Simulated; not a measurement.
# Ca_Zn (+1) in a 54-atom cell of ZnS (F-43m), part 2 of 2

Aim: the structure, spin and electronic states of Ca_Zn in ZnS (F-43m) with charge +1. The model is a cell of 54 host atoms with 1 Zn taken out and 1 Ca put in.

Plane-wave PAW DFT, r2SCAN; relaxation and single points of a defect supercell at fixed charge in a uniform background.

So far: The starting structure; Relaxing the atoms, r2SCAN.

### Step 3. Single point on the relaxed structure

Level of this step: plane-wave PAW DFT, r2SCAN; single point of a charged defect supercell on the structure relaxed with r2SCAN; PAW set soft_1.

Defect states can disperse in a cell of this size, so the energy is taken again at a 2×2×2 shifted mesh, on the relaxed structure. This run also reports how far each state near the gap is spread, and the spin density at the nuclei.

The sampling is now a 2×2×2 shifted mesh.

qp1_M1.point/input.yaml reads:

```yaml
crystal:
  checkpoint: "../qp1_M1.relax.run"
  host: checkpoint
total_charge: 1
basis:
  ecutwfc: 500
  xc_grid: 2
hamiltonian:
  xc: r2scan
  pseudopotentials: { kind: paw, paw: { folder: soft_1 } }
kpoints:
  mp_grid: { grid: [2, 2, 2], shift: [0.5, 0.5, 0.5] }
magnetization:
  spin_polarized: true
  initial_magnetization: 1
  spin_locking: { lock_magnetization: hard }
scf:
  occupations: { method: fermi_dirac, width: 0.01 }
  max_iter: 80
output:
  forces: true
  eigenvalues: true
  charged_corrections:
    epsilon: 6.09
    static_epsilon: 9.21
    defect_position: [0.666667, 0.333333, 0.666667]
  eigenstates: { localisation: true }
  populations: true
  efg: {}
checkpoint:
  read: "../qp1_M1.relax.run"
  write: "../qp1_M1.point.run"
  compress: false
  write_wavefunctions: false
  write_every: 100000
```

On the command line:

```console
> dft run input.yaml --threads 4 --pin off --max-ram 15073MiB --backend cpu --events-out ev --progress --plain --runs-dir out
```

Numbers of over 12 decimals in the logs are rounded to 6 here.

The program printed:

```text
[...]
crystal.checkpoint: the structure is that of <dir>, a `relax` run, at its step 9: its result, under r2scan at a charge of 1 e; 54 atoms read, 0 with a starting moment; crystal.structure_sha256 for this input is
[...]
Crystal: 54 atoms, lattice volume = 1057.178 Å³
Basis set: ecut = 500 eV, 26813 PW (Γ), exchange–correlation on 180×180×180 points (8 copies of the dense FFT grid, shifted against one another)
Bands: 296, of which v1, the nominal top of the filled ones, is band 242 counted from 1 (241 counted from 0)
Symmetry: 1 space group operations
[...]
k-points: 4 of 8 (time reversal used)
[...]
Stability of the state it starts from, as read at its close in the collinear treatment: not read, because the mixer in use, unlike msr1, does not test its closes by its own steps (another_mixer); its run was given moments
Starting moments: Σ|m| = 1 μB on 54 of 54 sites; this step starts from the density that it was given
[...]
SCF iter   1: F=—  HF=-112806.210279 eV  |F-HF|=—  |Δ(HF+E_count)|=         —  Δρ=1.51e-3 (↑9.88e-4 ↓1.51e-3)  dr2=6.43e-2  dr2_τ=6.38e-4  dr2_m=3.33e-3  M=1.000 μB ∫|m|=1.144 μB  β_m=1.20  ethr=1.30e-5  ⟨swp⟩=13.2  Hψ=21101  notcnv=0  defer=33
[...]
spin=Collinear: Kerker preconditioning applied to the charge; magnetization (m = ρ↑ − ρ↓) channel mixes plain (no charge-response kernel on spin).
SCF iter   2: F=—  HF=-112806.211151 eV  |F-HF|=—  |Δ(HF+E_count)|=   8.73e-4  Δρ=9.42e-4 (↑8.35e-4 ↓9.42e-4)  dr2=3.97e-2  dr2_τ=4.98e-5  dr2_m=1.24e-4  M=1.000 μB ∫|m|=1.140 μB  β_m=1.20  ethr=1.30e-5  ⟨swp⟩=2.2  Hψ=3497  notcnv=0  defer=378  κ⁻¹=1.0e0(r=1)
[...]
SCF iter  12: F=-112806.204799 eV  HF=-112806.204799 eV  |F-HF|=2.92e-9  |Δ(HF+E_count)|=   5.95e-9  Δρ=7.68e-7 (↑6.95e-7 ↓7.68e-7)  dr2=1.82e-8  dr2_τ=2.33e-10  dr2_m=3.05e-10  M=1.000 μB ∫|m|=1.138 μB  ethr=9.24e-12  ⟨swp⟩=3.0  Hψ=6046  notcnv=0
SCF 1 converged in 12 iterations: F = -112806.204799 eV  dr2 = 1.82e-8
[...]
this state was not tested for a lower state beside it, because the mixer in use, unlike msr1, does not test its closes by its own steps (another_mixer; see scf.mixing.algorithm and scf.lower_state_search)
SCF converged after 12 iterations
Magnetization: 1.0000 μB (242.0000 up, 241.0000 down)
Absolute magnetization: 1.1441 μB (∫|ρ↑−ρ↓|, with the PAW one-centre terms)
[...]
Per-site moments (μB) at R_I (Å): [(0.00396343, 0.959205), (0.032639, 0.949211), (0.00400833, 0.959219), [... 51 left out ...]
Free energy (F): -112806.204799 eV
[...]
Internal energy: -112806.200116 eV  (E = F + TS)
E sigma→0 (E₀):  -112806.202458 eV
Entropy (-TS):   -0.004682 eV (-0.087 meV/atom)
Fermi energy:    5.512039 (↑ 7.207618, ↓ 5.458363) eV
[...]
--- Forces (eV/Å), atoms counted from 1 ---
  atom   1  Zn     0.04878845     0.01468778     0.01610862
  atom   2  S     -0.04875573     0.03417762    -0.00746674
  [... 2 atoms left out ...]
  atom   5  Zn     0.04315792     0.01287260    -0.03629160
  [... 3 atoms left out ...]
  atom   9  Zn     0.03625900    -0.02043500     0.00033842
  [... 12 atoms left out ...]
  atom  22  S      0.02051961     0.03885317     0.04938058
  [... 1 atom left out ...]
  atom  24  S     -0.01404057    -0.01603299     0.02298414
  [... 3 atoms left out ...]
  atom  28  S     -0.00350294     0.00347754    -0.00227474
  atom  29  Zn     0.05181370     0.02168913     0.00897442
  [... 10 atoms left out ...]
  atom  40  S     -0.03966338     0.02081626     0.02371955
  atom  41  Zn     0.04030552     0.02538324     0.00513760
  [... 3 atoms left out ...]
  atom  45  Zn     0.03873521     0.01609116     0.01048597
  [... 1 atom left out ...]
  atom  47  Ca    -0.03921469    -0.06142291    -0.07426356
  [... 7 atoms left out ...]
  max |Σ_I F_I| component: 2.46e-3 eV/Å
--- PAW observables at the nuclei: V_zz in 10²¹ V/m², potentials from the cell's mean, atoms counted from 1 ---
  [... 8 lines on atoms farther from the defect left out ...]
  atom   5  Zn V_zz =    -1.164781   η = 0.2344   by run symmetry: allowed
            electrostatic potential = -3942.431322 V   contact ρ = 169878.832743 e/Å³   contact ρ_s (e/Å³): all electrons -0.146108, valence -0.142308
  [... 6 lines on atoms farther from the defect left out ...]
  atom   9  Zn V_zz =    -1.145040   η = 0.0489   by run symmetry: allowed
[...]
atom  22  S  V_zz =    -8.800890   η = 0.0051   by run symmetry: allowed
[...]
atom  24  S  V_zz =    -8.080347   η = 0.0533   by run symmetry: allowed
[...]
atom  28  S  V_zz =    -8.092783   η = 0.0539   by run symmetry: allowed
[...]
atom  29  Zn V_zz =    +1.186793   η = 0.5838   by run symmetry: allowed
[...]
atom  40  S  V_zz =    -8.044203   η = 0.0505   by run symmetry: allowed
[...]
atom  41  Zn V_zz =    +1.072833   η = 0.8550   by run symmetry: allowed
[...]
atom  45  Zn V_zz =    -1.015267   η = 0.9612   by run symmetry: allowed
[...]
atom  47  Ca V_zz =    +0.541362   η = 0.5106   by run symmetry: allowed
[...]
--- Charged-cell corrections in eV (Makov–Payne, q = +1.000 e, ε = 6.090 of the electrons, 9.210 with the ions) ---
[...]
E_corr1          = +0.335193  (monopole, q²α_M/2εL)
  F Makov-Payne    = n/a  (the rows are of the electrons' constant alone; dft place-levels tells what screens the charge)
[...]
--- Band table (eV; the first three rows and the last of 8) ---
[...]
[... further k-points left out ...]
--- Löwdin populations: 54 sites ---
  site symbol       q [e]    m [muB]
     0     Zn     10.6704     0.0007
     1      S      7.0962     0.0514
  [... 2 atoms left out ...]
     4     Zn     10.6645     0.0011
  [... 3 atoms left out ...]
     8     Zn     10.6643     0.0011
  [... 12 atoms left out ...]
    21      S      7.1731     0.0278
  [... 1 atom left out ...]
    23      S      7.1685     0.0448
  [... 3 atoms left out ...]
    27      S      7.1690     0.0431
    28     Zn     10.6654     0.0009
  [... 10 atoms left out ...]
    39      S      7.1697     0.0391
    40     Zn     10.6651     0.0009
  [... 3 atoms left out ...]
    44     Zn     10.6650     0.0009
  [... 1 atom left out ...]
    46     Ca      8.4191    -0.0005
  [... 7 atoms left out ...]
  spilling = 0.010659 (of n_electrons = 483.000000)
```

Run time: 7.6 min. Hardware: 4 threads of Arm Neoverse V1, shared host; peak memory 8.1 GiB; 29 min of CPU time.

The column dr2 measures how far the density is from self-consistency, as an energy; F and HF (Harris–Foulkes) agree once it is small.

Under r2SCAN at a 2×2×2 shifted mesh the largest force component on this structure is 0.07 eV/Å.

From eigenstates.tsv, first k-point; energies on the run's zero. The participation number counts the atoms that a state is spread over, of 54; bands count from 0.

| spin | band | energy (eV) | occupation | participation | largest share on | share |
| --- | --- | --- | --- | --- | --- | --- |
| down | 234 | 5.031 | 1.00 | 32.5 | S16 | 0.06 |
| down | 235 | 5.035 | 1.00 | 28.4 | S40 | 0.10 |
| down | 236 | 5.051 | 1.00 | 27.3 | S24 | 0.09 |
| down | 237 | 5.168 | 1.00 | 25.5 | S22 | 0.13 |
| down | 238 | 5.234 | 1.00 | 33.9 | S40 | 0.08 |
| down | 239 | 5.253 | 1.00 | 32.1 | S24 | 0.08 |
| down | 240 | 5.606 | 0.00 | 41.6 | S4 | 0.04 |
| down | 241 | 5.617 | 0.00 | 41.1 | S32 | 0.04 |
| down | 242 | 8.859 | 0.00 | 51.7 | Zn31 | 0.03 |
| down | 243 | 9.561 | 0.00 | 44.8 | Zn29 | 0.03 |
| down | 244 | 9.718 | 0.00 | 39.1 | Zn21 | 0.07 |
| up | 236 | 5.003 | 1.00 | 27.5 | S24 | 0.09 |
| up | 237 | 5.151 | 1.00 | 26.1 | S22 | 0.12 |
| up | 238 | 5.184 | 1.00 | 34.9 | S40 | 0.07 |
| up | 239 | 5.199 | 1.00 | 33.3 | S24 | 0.07 |
| up | 240 | 5.555 | 1.00 | 41.8 | S4 | 0.04 |
| up | 241 | 5.562 | 1.00 | 41.5 | S20 | 0.04 |
| up | 242 | 8.849 | 0.00 | 51.8 | Zn31 | 0.03 |
| up | 243 | 9.561 | 0.00 | 44.8 | Zn29 | 0.03 |
| up | 244 | 9.714 | 0.00 | 39.1 | Zn21 | 0.07 |
| up | 245 | 9.832 | 0.00 | 44.8 | Ca47 | 0.05 |
| up | 246 | 9.834 | 0.00 | 45.5 | Ca47 | 0.05 |

Valence electrons by atom (Löwdin), nearest atoms first, with the excess over far atoms of the same element, which can also hold differences between inequivalent host sites (the log counts sites from 0):

| atom | distance from the centre (Å) | electrons | excess |
| --- | --- | --- | --- |
| Ca47 | 0.09 | 8.419 | - |
| S22 | 2.53 | 7.173 | 0.070 |
| S40 | 2.60 | 7.170 | 0.067 |
| S28 | 2.63 | 7.169 | 0.066 |
| S24 | 2.65 | 7.169 | 0.065 |
| Zn29 | 3.84 | 10.665 | -0.004 |
| Zn45 | 3.84 | 10.665 | -0.005 |
| Zn41 | 3.84 | 10.665 | -0.005 |

The atoms' spheres hold 0.76 of the 1 μB, none over 0.04 μB.

Isotropic hyperfine couplings from the contact spin densities (Fermi contact term with core polarisation, no dipolar part), the largest:

| atom | isotope | distance from the centre (Å) | contact spin density (e/Å³) | A (MHz) |
| --- | --- | --- | --- | --- |
| Zn21 | 67Zn | 6.60 | -0.181 | -7.5 |
| Zn39 | 67Zn | 6.60 | -0.172 | -7.1 |
| Zn27 | 67Zn | 6.60 | -0.170 | -7.0 |
| Zn23 | 67Zn | 6.60 | -0.169 | -7.0 |
| Zn37 | 67Zn | 3.87 | -0.154 | -6.4 |
| Zn25 | 67Zn | 3.87 | -0.153 | -6.4 |
| Zn51 | 67Zn | 3.87 | -0.152 | -6.3 |
| Zn35 | 67Zn | 3.86 | -0.151 | -6.3 |
| Zn43 | 67Zn | 3.87 | -0.150 | -6.2 |
| Zn53 | 67Zn | 3.87 | -0.148 | -6.1 |

From the caveats of place-levels on the r2SCAN run of this state at a 2×2×2 shifted mesh, each cut to its opening words:

- charge +1 (1 μB): it parts from the run at its places by a charge that spreads by about 3.5 Å along one vector (1.6 Å or more is wide), by its potential at epsilon 6.09, taken [...]
- charge +1 (1 μB): a band-filling correction moves a carrier to the host's band edge, which changes its energy by -0.248 eV
- charge +1 (1 μB): its alignment with the host at atomic sites is doubtful: the mean over the far sites moves by +0.0794 eV from their farther parts to their nearer, more than [...]
- charge +1 (1 μB): its moments are held at its close (magnetization.spin_locking), by a field of 0.052 eV a Bohr magneton, and its energy and levels are of the state that this [...]
- charge +1 (1 μB): flagged: stability check not made

### Step 4. Outcome

* charge: +1
* total moment: 1.00 μB, locked in the input
* energy gained in the first finished relaxation of this state as set up: 2.32 eV, from the randomly displaced start
* largest displacement from the ideal sites: 0.31 Å
* neighbours of Ca47: S 2.60, S 2.60, S 2.60, S 2.62, Zn 3.79, Zn 3.80, Zn 3.82, Zn 3.84, Zn 3.85 Å
* move of Ca47 off its site: 0.08 Å
* states at the filling edge: filled in part

In words: At charge +1 the cell relaxes by 2.32 eV from its start (a figure that depends in part on that start) in its first finished relaxation; after the last one (r2SCAN) atoms stand up to 0.31 Å from the ideal sites. place-levels (r2SCAN) holds charge +1 at 1 μB, and puts (+1/0) at 0.00 eV (with band filling) above the valence top, with a gap of 2.70 eV. The energy fell by 2.324 eV from the randomly displaced start; against the sites as typed, S24 ends farthest off, by 0.31 Å, once the mean shift is taken out. Against a neutral run at the same places, place-levels reads the difference in charge as wide (3.54 Å where it is widest against the cell, wide from 1.62 Å); the carrier so read can be that of either run. Under r2SCAN at a 2×2×2 shifted mesh, some levels at the filling edge are filled in part, under a smearing of 0.01 eV. Under r2SCAN at a 2×2×2 shifted mesh, the place-levels run that reads this state adds a band-filling term of -0.25 eV, which it does where it finds carriers beyond a band edge of the host. Under r2SCAN the spin or a carrier reads as spread out; as far as it is, those hyperfine couplings shrink as the cell grows and aren't those of a centre alone. Keep in mind: r2SCAN makes the gap too small and tends to spread out bound carriers.

[Logs are printed without paths, hosts, clocks, repeated set-up lines and the standing remarks that a program may print on its own settings, such as how far it seeks lower states.]

[Hosts, paths, dates, database ids (printed as entryN), source tags and the programs' standing remarks are cut or masked in the printed files.]

[A defect's name tells the site on which it was built; relaxed atoms can leave that site.]

[For some hosts the program warned that the k-mesh of the response run may be too coarse for force constants and the static dielectric constant; such warnings are not shown here.]
